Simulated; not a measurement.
# SiO2 (P3_121): C_O, q = +1, part 2 of 2

Aim: the structure, spin and electronic states of C_O in SiO2 (P3_121) with charge +1. The model is a cell of 72 host atoms with 1 O taken out and 1 C put in.

Plane-wave PAW DFT, r2SCAN; relaxation and single points of a defect supercell at fixed charge in a uniform background.

So far: Starting point; Relaxing the atoms, r2SCAN.

## Step 3: Single point

Level of this step: plane-wave PAW DFT, r2SCAN; single point of a charged defect supercell on the structure relaxed with r2SCAN; PAW set soft_1.

The relaxed structure is kept and the sampling changed to a 2×2×2 shifted mesh. This run also reports how far each state near the gap is spread, and the spin density at the nuclei.

The sampling is now a 2×2×2 shifted mesh.

File qp1_M3.point/input.yaml:

```yaml
crystal:
  checkpoint: "../qp1_M3.relax.run"
  host: checkpoint
total_charge: 1
basis:
  ecutwfc: 500
  xc_grid: 2
hamiltonian:
  xc: r2scan
  pseudopotentials: { kind: paw, paw: { folder: soft_1 } }
kpoints:
  mp_grid: { grid: [2, 2, 2], shift: [0.5, 0.5, 0.5] }
magnetization:
  spin_polarized: true
  initial_magnetization: 3
  spin_locking: { lock_magnetization: hard }
scf:
  occupations: { method: fermi_dirac, width: 0.01 }
  max_iter: 100
output:
  forces: true
  eigenvalues: true
  charged_corrections:
    epsilon: [2.49, 2.49, 2.52]
    static_epsilon: [4.64, 4.64, 4.86]
    defect_position: [0.293394, 0.427913, 0.558959]
  eigenstates: { localisation: true }
  populations: true
  efg: {}
checkpoint:
  read: "../qp1_M3.relax.run"
  write: "../qp1_M3.point.run"
  compress: false
  write_wavefunctions: false
  write_every: 100000
```

Run with:

```bash
$ dft run input.yaml --threads 4 --pin off --max-ram 15073MiB --backend cpu --events-out ev --progress --plain --runs-dir out
```

Numbers of over 12 decimals in the logs are rounded to 6 here.

Output:

```text
[...]
crystal.checkpoint: the structure is that of <dir>, a `relax` run, at its step 10: its result, under r2scan at a charge of 1 e; 72 atoms read, 0 with a starting moment; crystal.structure_sha256 for this input is
[...]
Crystal: 72 atoms, lattice volume = 908.797 Å³
Basis set: ecut = 500 eV, 23025 PW (Γ), exchange–correlation on 144×144×160 points (8 copies of the dense FFT grid, shifted against one another)
Bands: 264, of which v1, the nominal top of the filled ones, is band 191 counted from 1 (190 counted from 0)
Symmetry: 1 space group operations
[...]
k-points: 4 of 8 (time reversal used)
[...]
Stability of the state it starts from, as read at its close in the collinear treatment: not read, because the mixer in use, unlike msr1, does not test its closes by its own steps (another_mixer); its run was given moments
Starting moments: Σ|m| = 3 μB on 72 of 72 sites; this step starts from the density that it was given
[...]
SCF iter   7: F=-42402.098421 eV  HF=-42402.098421 eV  |F-HF|=1.79e-8  |Δ(HF+E_count)|=   2.66e-8  Δρ=1.61e-6 (↑1.61e-6 ↓1.60e-6)  dr2=6.69e-8  dr2_τ=9.77e-10  dr2_m=4.48e-10  M=3.000 μB ∫|m|=3.122 μB  ethr=2.62e-11  ⟨swp⟩=8.8  Hψ=8857  notcnv=0
SCF 1 converged in 7 iterations: F = -42402.098421 eV  dr2 = 6.69e-8
[...]
this state was not tested for a lower state beside it, because the mixer in use, unlike msr1, does not test its closes by its own steps (another_mixer; see scf.mixing.algorithm and scf.lower_state_search)
SCF converged after 7 iterations
Magnetization: 3.0000 μB (192.0000 up, 189.0000 down)
Absolute magnetization: 3.1225 μB (∫|ρ↑−ρ↓|, with the PAW one-centre terms)
[...]
Per-site moments (μB) at R_I (Å): [(-1.7516067062875977e-5, 0.664926), (-0.000393186, 0.661873), (-4.9792832295210325e-5, 0.664445), [... 69 left out ...]
Free energy (F): -42402.098421 eV
[...]
Internal energy: -42402.098421 eV  (E = F + TS)
E sigma→0 (E₀):  -42402.098421 eV
Fermi energy:    2.481788 (↑ 5.792860, ↓ 2.252749) eV
[...]
--- Forces (eV/Å), atoms counted from 1 ---
  atom   1  Si    -0.00150570     0.00047306    -0.00316081
  atom   2  Si    -0.00925026    -0.00360691    -0.00672316
  [... 1 atom left out ...]
  atom   4  O      0.00978433    -0.00126439     0.00690683
  [... 4 atoms left out ...]
  atom   9  O     -0.01911802    -0.00520997     0.01148742
  atom  10  Si     0.00666380     0.00624634    -0.00473032
  [... 3 atoms left out ...]
  atom  14  C     -0.00591835     0.00202690     0.00627049
  atom  15  O      0.00955522     0.01468360    -0.00876026
  atom  16  O     -0.00425045    -0.00024304    -0.00520528
  [... 9 atoms left out ...]
  atom  26  O      0.00726857     0.00284626    -0.00209383
  [... 3 atoms left out ...]
  atom  30  Si     0.00978851    -0.01151527     0.01424003
  [... 3 atoms left out ...]
  atom  34  O      0.00442418    -0.00801739     0.00583372
  atom  35  O     -0.01324048    -0.01791408    -0.02018310
  [... 37 atoms left out ...]
  max |Σ_I F_I| component: 6.21e-3 eV/Å
--- PAW observables at the nuclei: V_zz in 10²¹ V/m², potentials from the cell's mean, atoms counted from 1 ---
  [... 6 lines on atoms farther from the defect left out ...]
  atom   4  O  V_zz =    +8.714616   η = 0.5695   by run symmetry: allowed
            electrostatic potential = -618.690731 V   contact ρ = 2152.698729 e/Å³   contact ρ_s (e/Å³): all electrons +0.099288, valence +0.261725
  [... 8 lines on atoms farther from the defect left out ...]
  atom   9  O  V_zz =    +8.616709   η = 0.3209   by run symmetry: allowed
[...]
atom  10  Si V_zz =    +2.821115   η = 0.2989   by run symmetry: allowed
[...]
atom  14  C  V_zz =    -1.033881   η = 0.8437   by run symmetry: allowed
[...]
atom  15  O  V_zz =    +8.929526   η = 0.0998   by run symmetry: allowed
[...]
atom  16  O  V_zz =    +8.788176   η = 0.1779   by run symmetry: allowed
[...]
atom  26  O  V_zz =    +8.961049   η = 0.2502   by run symmetry: allowed
[...]
atom  30  Si V_zz =    +3.451440   η = 0.4603   by run symmetry: allowed
[...]
atom  34  O  V_zz =    +8.472450   η = 0.6738   by run symmetry: allowed
[...]
atom  35  O  V_zz =    +8.188986   η = 0.2164   by run symmetry: allowed
[...]
F Makov-Payne    = n/a  (the rows are of the electrons' constant alone; dft place-levels tells what screens the charge)
[...]
--- Band table (eV; the first three rows and the last of 8) ---
[...]
[... further k-points left out ...]
--- Löwdin populations: 72 sites ---
  site symbol       q [e]    m [muB]
     0     Si      2.1927    -0.0002
     1     Si      2.1877    -0.0033
  [... 1 atom left out ...]
     3      O      6.7425     0.0946
  [... 4 atoms left out ...]
     8      O      6.7395     0.1007
     9     Si      2.3134    -0.0009
  [... 3 atoms left out ...]
    13      C      4.3123     2.2958
    14      O      6.7544     0.0561
    15      O      6.7564     0.0529
  [... 9 atoms left out ...]
    25      O      6.7885     0.0104
  [... 3 atoms left out ...]
    29     Si      2.3113    -0.0088
  [... 3 atoms left out ...]
    33      O      6.7248     0.1361
    34      O      6.7303     0.1161
  [... 37 atoms left out ...]
  spilling = 0.013594 (of n_electrons = 381.000000)
```

The job ended after 4 min (4 threads of Arm Neoverse V1, shared host; peak memory 6.2 GiB).

Reading the cycles: dr2 is the Hartree energy of the density residual (eV), the measure of convergence; HF is the Harris–Foulkes estimate of the energy, which meets the free energy F at convergence.

Under r2SCAN at a 2×2×2 shifted mesh the largest force component on this structure is 0.02 eV/Å.

From eigenstates.tsv, first k-point; energies on the run's zero. The participation number counts the atoms that a state is spread over, of 72; bands count from 0.

```csv
spin,band,energy (eV),occupation,participation,largest share on,share
down,183,1.851,1.00,27.4,O72,0.10
down,184,1.932,1.00,27.5,O5,0.08
down,185,1.941,1.00,23.0,O61,0.10
down,186,1.980,1.00,33.8,O25,0.07
down,187,2.018,1.00,29.1,O18,0.06
down,188,2.041,1.00,27.1,O49,0.07
down,189,2.467,0.00,6.2,C14,0.35
down,190,5.791,0.00,2.0,C14,0.70
down,191,6.208,0.00,1.9,C14,0.71
down,192,9.553,0.00,67.2,O31,0.02
down,193,10.222,0.00,54.2,O31,0.03
up,186,1.932,1.00,31.2,O61,0.07
up,187,1.964,1.00,34.5,O5,0.06
up,188,2.004,1.00,28.0,O18,0.09
up,189,2.019,1.00,28.7,C14,0.08
up,190,2.046,1.00,25.3,C14,0.13
up,191,2.498,1.00,2.1,C14,0.68
up,192,9.506,0.00,66.8,O16,0.02
up,193,10.186,0.00,54.2,O31,0.03
up,194,10.246,0.00,54.7,O67,0.03
up,195,10.416,0.00,64.2,O53,0.03
up,196,10.885,0.00,49.0,Si30,0.05
```

Under r2SCAN at the first k-point of a 2×2×2 shifted mesh, the highest filled state is spin up, spread over 2 of 72 atoms, and the lowest empty one, 0.03 eV below it, is spin down, spread over 6 of 72 atoms.

Löwdin populations of the atoms near the centre, and their excess over far atoms of the same element, which can also hold differences between inequivalent host sites (the log counts sites from 0):

```csv
atom,distance from the centre (Å),electrons,excess
C14,0.26,4.312,-
Si10,1.79,2.313,0.121
Si30,1.83,2.311,0.119
O16,2.64,6.756,-0.029
O15,2.68,6.754,-0.031
O4,2.70,6.742,-0.043
O34,2.70,6.725,-0.060
O35,2.74,6.730,-0.055
```

The largest moments in the atoms' spheres: C14 1.31, O34 0.10, O35 0.09, O9 0.08, O4 0.07, O15 0.04 μB.

Isotropic hyperfine couplings from the contact spin densities (Fermi contact term with core polarisation, no dipolar part), the largest:

```csv
atom,isotope,distance from the centre (Å),contact spin density (e/Å³),A (MHz)
C14,13C,0.26,2.66,147.6
Si10,29Si,1.79,0.269,-11.8
O9,17O,2.75,0.320,-9.6
O16,17O,2.64,0.303,-9.1
O35,17O,2.74,0.256,-7.7
O15,17O,2.68,0.197,-5.9
O34,17O,2.70,0.120,-3.6
O4,17O,2.70,0.0993,-3.0
O26,17O,3.30,0.0944,-2.8
Si30,29Si,1.83,0.0532,-2.3
```

From the caveats of place-levels on the r2SCAN run of this state at a 2×2×2 shifted mesh, each cut to its opening words:

- charge +1 (3 μB): it parts from the run at its places by a charge that spreads by about 1.7 Å along one vector (1.5 Å or more is wide), by its potential at epsilon [2.49, 2.49, [...]
- charge +1 (3 μB): its displacements don't fall off away from the defect: farther atoms stand 0.02 Å off the host's places
- charge +1 (3 μB): its moments are held at its close (magnetization.spin_locking), by a field of 0.020 eV a Bohr magneton, and its energy and levels are of the state that this [...]
- charge +1 (3 μB): flagged: stability check not made

## Step 4: What came out

- charge: +1
- total moment: 3.00 μB, locked in the input
- energy over the lowest state of this charge, uncorrected: 0.87 eV
- energy gained in the first finished relaxation of this state as set up: 4.17 eV, from the randomly displaced start
- largest displacement from the ideal sites: 0.26 Å
- neighbours of C14: Si 1.89, Si 1.91, O 2.70, O 2.71, O 2.74, O 2.81, O 2.82 Å
- correction by place-levels, image charge and alignment (r2SCAN): 0.40 eV
- move of C14 off its site: 0.26 Å
- highest filled state at the first k-point: spin up, spread over 2 of 72 atoms
- lowest empty state at the first k-point: 0.03 eV below it, spin down, spread over 6 of 72 atoms
- largest moment in an atom's sphere: 1.31 μB on C14
- largest contact hyperfine coupling: 148 MHz (13C, C14)

In words: At charge +1 the cell relaxes by 4.17 eV from its start (a figure that depends in part on that start) in its first finished relaxation; after the last one (r2SCAN) atoms stand up to 0.26 Å from the ideal sites; at the first k-point the highest filled state is spread over 2 of 72 atoms and the lowest empty one lies 0.03 eV below it. place-levels (r2SCAN) holds charge +1 at 1 μB (lowest) and 3 μB (0.84 eV over the lowest), and puts (+1/0) at 0.66 eV above the valence top, with a gap of 6.60 eV. Another run of this charge, with another spin or start, lies 0.87 eV lower under r2SCAN at a 2×2×2 shifted mesh, so this is not the ground state. The energy fell by 4.168 eV from the randomly displaced start; against the sites as typed, C14 ends farthest off, by 0.26 Å, once the mean shift is taken out. Keep in mind: r2SCAN makes the gap too small and tends to spread out bound carriers.

[Logs are printed without paths, hosts, clocks, repeated set-up lines and the standing remarks that a program may print on its own settings, such as how far it seeks lower states.]

[Hosts, paths, dates, database ids (printed as entryN), source tags and the programs' standing remarks are cut or masked in the printed files.]

[A defect's name tells the site on which it was built; relaxed atoms can leave that site.]

[For some hosts the program warned that the k-mesh of the response run may be too coarse for force constants and the static dielectric constant; such warnings are not shown here.]
